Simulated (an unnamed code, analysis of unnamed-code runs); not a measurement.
# Does Cl_Te go to the (111) surface of K2Te?, part 3 of 3

How does the energy of Cl_Te change with depth under the (111) face of K2Te? Model: a cell of 36 host atoms with 1 Te taken out and 1 Cl put in, a symmetric slab with vacuum.

unnamed code; plane-wave PAW DFT, PBE and LDA; a slab with vacuum, neutral defects.

So far. Step 2 (The clean slab): On a dense mesh the slab's energy differs by under 1 meV an atom, so the sampling is kept; the layers are compared at one sampling, where most of this error should cancel, which was not tested. Step 3 (Does the supercell reconstruct?): Atoms end at most 0.01 Å from the small cell's positions, so the small cell's structure is at least a local minimum.

**5. Energies and states (continued)**

Level of this step: plane-wave PAW DFT, PBE, periodic cell with vacuum; single point of a neutral defect in a slab on the structure relaxed with PBE (unnamed code).

States next to the filling edge at the first k-point, on the run's own zero (eigenstates.tsv). The participation number counts the atoms that a state is spread over, of 36; bands count from 0.

```csv
spin,band,energy (eV),occupation,participation,largest share on,share
down,193,-0.247,1.00,4.5,Te17,0.27
down,194,-0.245,1.00,4.2,Te35,0.41
down,195,-0.244,1.00,4.0,Te35,0.45
down,196,-0.239,1.00,2.9,Te35,0.57
down,197,-0.227,1.00,5.6,Te8,0.36
down,198,-0.223,1.00,5.9,Te17,0.30
down,199,1.675,0.00,14.6,K12,0.13
down,200,2.092,0.00,16.8,K6,0.11
down,201,2.743,0.00,24.5,K12,0.07
down,202,2.896,0.00,28.6,K12,0.06
down,203,2.949,0.00,30.2,K13,0.05
up,194,-0.245,1.00,4.2,Te35,0.41
up,195,-0.244,1.00,4.0,Te35,0.45
up,196,-0.239,1.00,2.9,Te35,0.57
up,197,-0.229,1.00,5.3,Te8,0.37
up,198,-0.226,1.00,5.6,Te17,0.32
up,199,1.523,1.00,9.0,K12,0.19
up,200,2.040,0.00,17.2,K6,0.10
up,201,2.583,0.00,20.9,K12,0.10
up,202,2.872,0.00,21.3,K12,0.10
up,203,2.882,0.00,14.9,K3,0.15
up,204,2.894,0.00,13.1,K21,0.16
```

Löwdin populations of the atoms near the centre, and their excess over far atoms of the same element, which can also hold differences between inequivalent host sites (the log counts sites from 0):

```csv
atom,distance from the centre (Å),electrons,excess
Cl34,0.71,7.732,-
K32,3.44,8.344,-0.002
K3,3.51,8.414,0.068
K14,3.53,8.338,-0.007
K23,3.56,8.336,-0.009
K21,3.73,8.465,0.120
K29,3.78,8.335,-0.010
K12,3.89,8.478,0.133
```

The atoms' spheres hold 0.15 of the 1 μB, none over 0.03 μB.

Against the clean slab and Te (trigonal tellurium) and Cl (Cl2 molecule):

```csv
layer,depth (Å),total moment (μB),formation energy (eV),against the deepest layer (eV)
1,1.10,1,-0.20,-0.24
2,5.91,1,0.04,0.00
```

**6. The same structures under LDA**

LDA on the same structures tests whether the order of the layers belongs to the functional.

Input file layer1_M1.point.lda/input.yaml:

```yaml
crystal:
  lattice:
    - [11.571628, 0.0, 0.0]
    - [5.785814, 10.021324, 0.0]
    - [0.0, 0.0, 25.0]
  atoms:
    - { symbol: K, position: [0.165775, 0.16706199, 0.35610586] }
    - { symbol: K, position: [-0.00041807, 0.00140334, 0.54797545] }
    - { symbol: K, position: [0.33442724, 0.33718199, 0.74068359] }
[... 10 atom lines left out ...]
    - { symbol: K, position: [0.16904767, 0.66998964, 0.64309239] }
[... 6 atom lines left out ...]
    - { symbol: K, position: [0.8444968, 0.33103954, 0.74808765] }
[... 1 atom line left out ...]
    - { symbol: K, position: [0.66789096, 0.16948014, 0.64179749] }
[... 8 atom lines left out ...]
    - { symbol: K, position: [0.65938485, 0.66361075, 0.64501064] }
[... 1 atom line left out ...]
    - { symbol: Cl, position: [0.49649437, 0.48867939, 0.66464485] }
[... 1 atom line left out ...]
    - { symbol: Te, position: [0.66510849, 0.66692315, 0.50140707] }
basis:
  ecutwfc: 420
  xc_grid: 2
hamiltonian:
  xc: lda
kpoints:
  mp_grid: { grid: [2, 2, 1] }
magnetization:
  spin_polarized: true
  initial_magnetization: 1
  spin_locking: { lock_magnetization: hard }
scf:
  occupations: { method: fermi_dirac, width: 0.01 }
  max_iter: 80
output:
  forces: true
  eigenvalues: true
  eigenstates: { localisation: true }
  populations: true
checkpoint:
  write: "../layer1_M1.point.lda.run"
  compress: false
  write_wavefunctions: false
  write_every: 100000
```

Command:

```sh
> dft run input.yaml --threads 4 --pin off --max-ram 18841MiB --backend cpu --events-out ev --progress --plain --runs-dir out
```

Numbers of over 12 decimals in the logs are rounded to 6 here.

The program printed:

```text
[...]
Crystal: 36 atoms, lattice volume = 2899.076 Å³
Basis set: ecut = 420 eV, 56585 PW (Γ), exchange–correlation on 160×160×360 points (8 copies of the dense FFT grid, shifted against one another)
Bands: 240, of which v1, the nominal top of the filled ones, is band 200 counted from 1 (199 counted from 0)
Symmetry: 1 space group operations
[...]
k-points: 4
[...]
Starting moments: Σ|m| = 1 μB on 36 of 36 sites
[...]
SCF iter   1: F=—  HF=-112099.587632 eV  |F-HF|=—  |Δ(HF+E_count)|=         —  Δρ=7.94e-3 (↑7.94e-3 ↓7.89e-3)  dr2=3.55e1  dr2_m=1.25e-2  M=1.000 μB ∫|m|=1.002 μB  β_m=0.30  ethr=3.10e-3  ⟨swp⟩=7.5  Hψ=8594  notcnv=0  defer=162
[...]
[... 1 atom left out ...]
  atom  34  Cl    -0.05320605    -0.04207051    -0.07155743
  [... 2 atoms left out ...]
  max |Σ_I F_I| component: 2.89e-5 eV/Å
--- Band table (eV; the first three rows and the last of 8) ---
[...]
[... further k-points left out ...]
--- Löwdin populations: 36 sites ---
  site symbol       q [e]    m [muB]
     0      K      8.3800     0.0019
     1      K      8.3801     0.0055
     2      K      8.4162     0.1634
  [... 8 atoms left out ...]
    11      K      8.4803     0.2363
  [... 1 atom left out ...]
    13      K      8.3588     0.0205
  [... 1 atom left out ...]
    15     Te     17.1749     0.0263
  [... 4 atoms left out ...]
    20      K      8.4669     0.2211
  [... 1 atom left out ...]
    22      K      8.3560     0.0165
  [... 1 atom left out ...]
    24     Te     17.1751     0.0268
  [... 3 atoms left out ...]
    28      K      8.3534     0.0104
  [... 2 atoms left out ...]
    31      K      8.3664     0.0312
  [... 1 atom left out ...]
    33     Cl      7.7118     0.0108
  [... 2 atoms left out ...]
  spilling = 0.003903 (of n_electrons = 399.000000)
[key lines of the parts left out:]
SCF converged after 13 iterations
Magnetization: 1.0000 μB (200.0000 up, 199.0000 down)
Free energy (F): -112087.257476 eV
Fermi energy:    1.504468 (↑ 1.701236, ↓ 0.475239) eV
```

Run time: 3.8 min. Hardware: 4 threads of Arm Neoverse V2, shared host; peak memory 12 GiB; 15 min of CPU time.

Against the clean slab and Te (trigonal tellurium) and Cl (Cl2 molecule):

```csv
layer,depth (Å),total moment (μB),formation energy (eV),against the deepest layer (eV)
1,1.10,1,-0.29,-0.09
2,5.91,1,-0.20,0.00
```

The highest layer obtained now stands −0.09 eV from the deepest, against −0.24 eV before.

**7. Summary of results**

```
highest less deepest of the layers obtained (PBE) : -0.24 eV
layer of the lowest energy (PBE)                  : 1
highest less deepest of the layers obtained (LDA) : -0.09 eV
layer of the lowest energy (LDA)                  : 1
```

What this shows: Under PBE Cl_Te is 0.24 eV lower in layer 1 than in layer 2, 5.9 Å down, so it segregates to the surface. At 600 K the Boltzmann factor between the best layer and the deepest is about 106 a site, entropy of vibration left out. The functionals give the same layer as lowest. In layer 2 the held moment leaves filled levels above empty ones of the other spin, so that state is a constrained one and its energy an upper bound. The clean slab's gap at this sampling is 2.08 eV. Limits: neutral states alone; one site a layer, which need not be the same crystallographic site in every layer, at most four layers; one defect on one side of the slab, 11.6 Å from its images and with no dipole correction; the deepest layer of so thin a slab is not yet bulk, and the thickness was not varied; the in-plane lattice is the database's, not relaxed here; no adsorbates, no temperature.

[Logs are printed without paths, hosts, clocks, repeated set-up lines and the standing remarks that a program may print on its own settings, such as how far it seeks lower states.]

[Hosts, paths, dates, database ids (printed as entryN), source tags and the programs' standing remarks are cut or masked in the printed files.]

[Maps of the electrostatic potential energy from the unnamed code leave out the sawtooth potential of an applied field or a dipole correction, so their vacuum need not be flat.]
